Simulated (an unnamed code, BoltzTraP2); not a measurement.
**SiC (Moissanite 3C): gap and masses at several levels of theory**

Which level of theory is worth its cost for the band edges of SiC (Moissanite 3C)?

Program: the unnamed code. Level of theory: DFT PBE, scalar-relativistic, plane waves, PAW, in the first sound run; inputs show where later runs differ. Results are calculated unless marked as measured.

Report form: the programs' logs are mostly left out.

**1. The structure**

Symmetry: F-43m, No. 216, cubic system. Conventional cell: a = 4.358 Å, b = 4.358 Å, c = 4.358 Å, α = 90.00°, β = 90.00°, γ = 90.00°. Si has 4 C at 1.89 Å nearest. C has 4 Si at 1.89 Å nearest. Farther neighbours are not listed.

**2. Run at the given cell**

The cell keeps its given size, so that the results do not carry the functional's error in volume. Symmetry or small forces leave the ions in place.

Contents of input.yaml:

```yaml
crystal:
  lattice:
    - [0.0, 2.179, 2.179]
    - [2.179, 0.0, 2.179]
    - [2.179, 2.179, 0.0]
  atoms:
    - { symbol: Si, position: [0.0, 0.0, 0.0] }
    - { symbol: C, position: [0.75, 0.75, 0.75] }
kpoints:
  mp_grid: { grid: [10, 10, 10] }
hamiltonian:
  xc: pbe
scf:
  occupations: { method: gaussian, width: 0.02 }
output:
  forces: true
  stress: true
  eigenvalues: true
  populations: true
  write_density: true
  write_potential: true
  elf: true
  volumetric_format: npy
```

Started as:

```console
$ dft run input.yaml --threads 4 --pin off --max-ram 9216MiB --backend cpu --events-out ev --progress --plain --runs-dir out
```

Wall time 0.27 s (4 threads of Intel Xeon 6975P-C (Granite Rapids), shared host); peak memory 0.35 GiB; 0.76 s of CPU time.

Numbers from this step:

```yaml
free_energy: -887.1570 eV
pressure: 3.270 GPa
energy_per_atom: -443.5785 eV
volume_per_atom: 10.35 Å³
vbm_k: 0, 0, 0
cbm_k: 0, -0.5, -0.5
gap_on_the_ground_state_mesh: 1.359 eV
direct_gap_on_the_ground_state_mesh: 4.546 eV
```

At this level the gap is 1.36 eV on the k-mesh of the self-consistent run, which can miss the band edges.

**3. Curvature at the band edges**

The curvature is taken from levels at small steps around each extremum, in 13 directions and at two step lengths.

input.yaml, the sections that differ from step 2:

```yaml
scf:
  occupations: { method: gaussian, width: 0.01 }
  n_extra_bands: 8
output:
  eigenvalues: true
  eigenstates:
    kpoints:
      - [0.0, -0.5, -0.5]
      - [0.0, -0.497225611, -0.497225611]
      - [0.002774389, -0.5, -0.497225611]
      - [0.002774389, -0.497225611, -0.5]
      - [0.001961789, -0.498038211, -0.496076421]
      - [-0.001961789, -0.498038211, -0.5]
      - [0.001961789, -0.496076421, -0.498038211]
      - [-0.001961789, -0.5, -0.498038211]
      [... 98 more points cut here ...]
checkpoint:
  read: start.run
  write: ck
  compress: false
  write_wavefunctions: false
  write_every: 100000
# crystal, kpoints, hamiltonian: as in step 2
```

Wall time 0.44 s (4 threads); peak memory 0.34 GiB.

Numbers from this step:

```yaml
gap: 1.359 eV
least_direct_gap_at_the_extrema: 4.546 eV
```

Principal masses from central differences at 0.008 and 0.03 1/Å; none where several bands meet, where no mass tensor could be fitted or where the gap at the point is too small for a parabola. Band extrema:

```
      band  point  k1    k2    k3  valleys in the zone  degeneracy  E - E_VBM (eV)  direct gap there (eV)  m1 (m_e)  m2 (m_e)  m3 (m_e)  DOS mass of one valley (m_e)  conductivity mass (m_e)  non-parabolicity (1/eV)
conduction      X   0  -0.5  -0.5                    3           1           1.359                  4.546     0.218     0.218     0.631                         0.311                    0.279                        -
   valence      Γ   0     0     0                    1           3               0                  6.214         -         -         -                             -                        -                        -
```

The refined gap is 1.359 eV, within a few meV of the value on the ground-state mesh. The valence top is threefold here, which spin–orbit coupling would split.

**4. Self-consistent run, LDA**

This step: DFT LDA, scalar-relativistic, plane waves, PAW (unnamed code).

input.yaml, the sections that differ from step 3:

```yaml
hamiltonian:
  xc: lda
scf:
  occupations: { method: gaussian, width: 0.01 }
output:
  forces: true
  stress: true
  eigenvalues: true
  populations: true
# crystal, kpoints: as in step 3
# checkpoint: removed
```

Elapsed: 0.27 s, on 4 threads; peak memory 0.34 GiB.

This step gave:

- free energy: -852.1948 eV
- pressure: -4.424 GPa
- energy per atom: -426.0974 eV
- gap on the ground-state mesh: 1.317 eV
- direct gap on the ground-state mesh: 4.510 eV

Between step 2 and this run (LDA and smearing width 0.01 eV) the value for the gap on the ground-state mesh moves from 1.36 eV to 1.32 eV.

**5. Effective masses, LDA**

Against step 3, at the same geometry, the functional changes.

input.yaml, the sections that differ from step 4:

```yaml
scf:
  occupations: { method: gaussian, width: 0.01 }
  n_extra_bands: 8
output:
  eigenvalues: true
  eigenstates:
    kpoints:
      - [0.0, -0.5, -0.5]
      - [0.0, -0.497225611, -0.497225611]
      - [0.002774389, -0.5, -0.497225611]
      - [0.002774389, -0.497225611, -0.5]
      - [0.001961789, -0.498038211, -0.496076421]
      - [-0.001961789, -0.498038211, -0.5]
      - [0.001961789, -0.496076421, -0.498038211]
      - [-0.001961789, -0.5, -0.498038211]
      [... 98 more points cut here ...]
checkpoint:
  read: start.run
  write: ck
  compress: false
  write_wavefunctions: false
  write_every: 100000
# crystal, kpoints, hamiltonian: as in step 4
```

Total energies of two functionals don't compare.

The job ended after 0.44 s (4 threads; peak memory 0.33 GiB; 1.4 s of CPU time).

Numbers from this step:

* gap: 1.317 eV
* least direct gap at the extrema: 4.51 eV

Principal masses from central differences at 0.008 and 0.03 1/Å; none where several bands meet, where no mass tensor could be fitted or where the gap at the point is too small for a parabola. Band extrema:

```
      band  point  k1    k2    k3  valleys in the zone  degeneracy  E - E_VBM (eV)  direct gap there (eV)  m1 (m_e)  m2 (m_e)  m3 (m_e)  DOS mass of one valley (m_e)  conductivity mass (m_e)  non-parabolicity (1/eV)
conduction      X   0  -0.5  -0.5                    3           1           1.317                   4.51     0.223     0.223     0.658                          0.32                    0.286                        -
   valence      Γ   0     0     0                    1           3               0                  6.267         -         -         -                             -                        -                        -
```

The gap goes from 1.36 eV at the first level to 1.32 eV.

**6. Self-consistent run, PBEsol**

The same cell under PBEsol, so that only the level of theory changes.

This step: DFT PBEsol, scalar-relativistic, plane waves, PAW (unnamed code).

input.yaml, the sections that differ from step 5:

```yaml
hamiltonian:
  xc: pbesol
scf:
  occupations: { method: gaussian, width: 0.01 }
output:
  forces: true
  stress: true
  eigenvalues: true
  populations: true
# crystal, kpoints: as in step 5
# checkpoint: removed
```

Run time: 0.3 s. Hardware: 4 threads; peak memory 0.35 GiB.

This step gave:

```
free energy                         : -868.7060 eV
pressure                            : -0.1786 GPa
energy per atom                     : -434.3530 eV
gap on the ground-state mesh        : 1.244 eV
direct gap on the ground-state mesh : 4.453 eV
```

Against step 4 (now PBEsol), the gap on the ground-state mesh goes from 1.32 to 1.24 eV, the pressure goes from -4.42 GPa to -0.179 GPa and the direct gap on the ground-state mesh goes from 4.51 eV to 4.45 eV.

**7. Curvature at the band edges, PBEsol**

The geometry of step 5 again, with the functional changed.

input.yaml, the sections that differ from step 6:

```yaml
scf:
  occupations: { method: gaussian, width: 0.01 }
  n_extra_bands: 8
output:
  eigenvalues: true
  eigenstates:
    kpoints:
      - [0.0, -0.5, -0.5]
      - [0.0, -0.497225611, -0.497225611]
      - [0.002774389, -0.5, -0.497225611]
      - [0.002774389, -0.497225611, -0.5]
      - [0.001961789, -0.498038211, -0.496076421]
      - [-0.001961789, -0.498038211, -0.5]
      - [0.001961789, -0.496076421, -0.498038211]
      - [-0.001961789, -0.5, -0.498038211]
      [... 98 more points cut here ...]
checkpoint:
  read: start.run
  write: ck
  compress: false
  write_wavefunctions: false
  write_every: 100000
# crystal, kpoints, hamiltonian: as in step 6
```

It took 0.46 s on 4 threads; peak memory 0.33 GiB.

Numbers from this step:

```yaml
gap: 1.244 eV
least_direct_gap_at_the_extrema: 4.453 eV
```

Principal masses from central differences at 0.008 and 0.03 1/Å; none where several bands meet, where no mass tensor could be fitted or where the gap at the point is too small for a parabola. Band extrema:

```
      band  point  k1    k2    k3  valleys in the zone  degeneracy  E - E_VBM (eV)  direct gap there (eV)  m1 (m_e)  m2 (m_e)  m3 (m_e)  DOS mass of one valley (m_e)  conductivity mass (m_e)  non-parabolicity (1/eV)
conduction      X   0  -0.5  -0.5                    3           1           1.244                  4.453     0.217     0.217     0.638                         0.311                    0.278                        -
   valence      Γ   0     0     0                    1           3               0                  6.167         -         -         -                             -                        -                        -
```

The gap goes from 1.36 eV at the first level to 1.24 eV.

**8. Self-consistent run, r2SCAN**

The same cell under r2SCAN, with the cutoff that its files recommend.

This step: DFT r2SCAN, scalar-relativistic, plane waves, PAW (unnamed code).

input.yaml, the sections that differ from step 7:

```yaml
hamiltonian:
  xc: r2scan
scf:
  occupations: { method: gaussian, width: 0.01 }
output:
  forces: true
  stress: true
  eigenvalues: true
  populations: true
  write_density: true
  write_potential: true
  elf: true
  volumetric_format: npy
# crystal, kpoints: as in step 7
# checkpoint: removed
```

It took 0.53 s on 4 threads; peak memory 0.42 GiB; 1.6 s of CPU time.

Numbers from this step:

```yaml
free_energy: -891.3339 eV
pressure: -0.2601 GPa
energy_per_atom: -445.6669 eV
gap_on_the_ground_state_mesh: 1.714 eV
direct_gap_on_the_ground_state_mesh: 5.046 eV
```

Against step 2 (now r2SCAN, cutoff 500 eV and smearing width 0.01 eV), the gap on the ground-state mesh goes from 1.36 to 1.71 eV and the direct gap on the ground-state mesh goes from 4.55 eV to 5.05 eV.

**9. Curvature at the band edges, r2SCAN**

Against step 7, at the same geometry, the functional and the cutoff change.

input.yaml, the sections that differ from step 8:

```yaml
scf:
  occupations: { method: gaussian, width: 0.01 }
  n_extra_bands: 8
output:
  eigenvalues: true
  eigenstates:
    kpoints:
      - [0.0, -0.5, -0.5]
      - [0.0, -0.497225611, -0.497225611]
      - [0.002774389, -0.5, -0.497225611]
      - [0.002774389, -0.497225611, -0.5]
      - [0.001961789, -0.498038211, -0.496076421]
      - [-0.001961789, -0.498038211, -0.5]
      - [0.001961789, -0.496076421, -0.498038211]
      - [-0.001961789, -0.5, -0.498038211]
      [... 98 more points cut here ...]
checkpoint:
  read: start.run
  write: ck
  compress: false
  write_wavefunctions: false
  write_every: 100000
# crystal, kpoints, hamiltonian: as in step 8
```

The cutoff isn't typed and follows the default for these files.

Elapsed: 0.73 s, on 4 threads; peak memory 0.39 GiB.

This step gave:

- gap: 1.714 eV
- least direct gap at the extrema: 5.046 eV

Principal masses from central differences at 0.008 and 0.03 1/Å; none where several bands meet, where no mass tensor could be fitted or where the gap at the point is too small for a parabola. Band extrema:

```
      band  point  k1    k2    k3  valleys in the zone  degeneracy  E - E_VBM (eV)  direct gap there (eV)  m1 (m_e)  m2 (m_e)  m3 (m_e)  DOS mass of one valley (m_e)  conductivity mass (m_e)  non-parabolicity (1/eV)
conduction      X   0  -0.5  -0.5                    3           1           1.714                  5.046     0.226     0.226     0.641                          0.32                    0.288                        -
   valence      Γ   0     0     0                    1           3               0                  6.802         -         -         -                             -                        -                        -
```

The gap goes from 1.36 eV at the first level to 1.71 eV.

**10. Self-consistent run, PBE with spin–orbit coupling**

This step: DFT PBE, spin-orbit coupling, plane waves, PAW (unnamed code).

input.yaml, the sections that differ from step 9:

```yaml
hamiltonian:
  xc: pbe
  pseudopotentials: { kind: paw_fr }
scf:
  occupations: { method: gaussian, width: 0.01 }
output:
  forces: true
  stress: true
  eigenvalues: true
  populations: true
magnetization:
  noncollinear: true
  spin_orbit: true
# crystal, kpoints: as in step 9
# checkpoint: removed
```

It took 0.72 s on 4 threads; peak memory 0.42 GiB.

This step gave:

- free energy: -887.1596 eV
- pressure: 3.270 GPa
- energy per atom: -443.5798 eV
- gap on the ground-state mesh: 1.355 eV
- direct gap on the ground-state mesh: 4.539 eV

Between step 4 and this run (PBE spin-orbit) the value for the gap on the ground-state mesh moves from 1.32 eV to 1.35 eV.

**11. Effective masses, PBE with spin–orbit coupling**

input.yaml, the sections that differ from step 10:

```yaml
scf:
  occupations: { method: gaussian, width: 0.01 }
  n_extra_bands: 16
output:
  eigenvalues: true
  eigenstates:
    kpoints:
      - [0.0, -0.5, -0.5]
      - [0.0, -0.497225611, -0.497225611]
      - [0.002774389, -0.5, -0.497225611]
      - [0.002774389, -0.497225611, -0.5]
      - [0.001961789, -0.498038211, -0.496076421]
      - [-0.001961789, -0.498038211, -0.5]
      - [0.001961789, -0.496076421, -0.498038211]
      - [-0.001961789, -0.5, -0.498038211]
      [... 98 more points cut here ...]
checkpoint:
  read: start.run
  write: ck
  compress: false
  write_wavefunctions: false
  write_every: 100000
# crystal, kpoints, hamiltonian, magnetization: as in step 10
```

It took 1.5 s on 4 threads; peak memory 0.41 GiB; 5.4 s of CPU time.

This step gave:

```yaml
gap: 1.355 eV
valence_splittings: 0.0141 eV below the top, at the valence-band maximum
split_off_energy_at_gamma: 0.0141 eV
least_direct_gap_at_the_extrema: 4.539 eV
```

(Part 1 of 2 ends here.)

[Launcher and loader lines and one remark on files are left out of these logs.]

[Logs are printed without paths, hosts, clocks, repeated set-up lines and the standing remarks that a program may print on its own settings, such as how far it seeks lower states.]

[Hosts, paths, dates, database ids (printed as entryN), source tags and the programs' standing remarks are cut or masked in the printed files.]
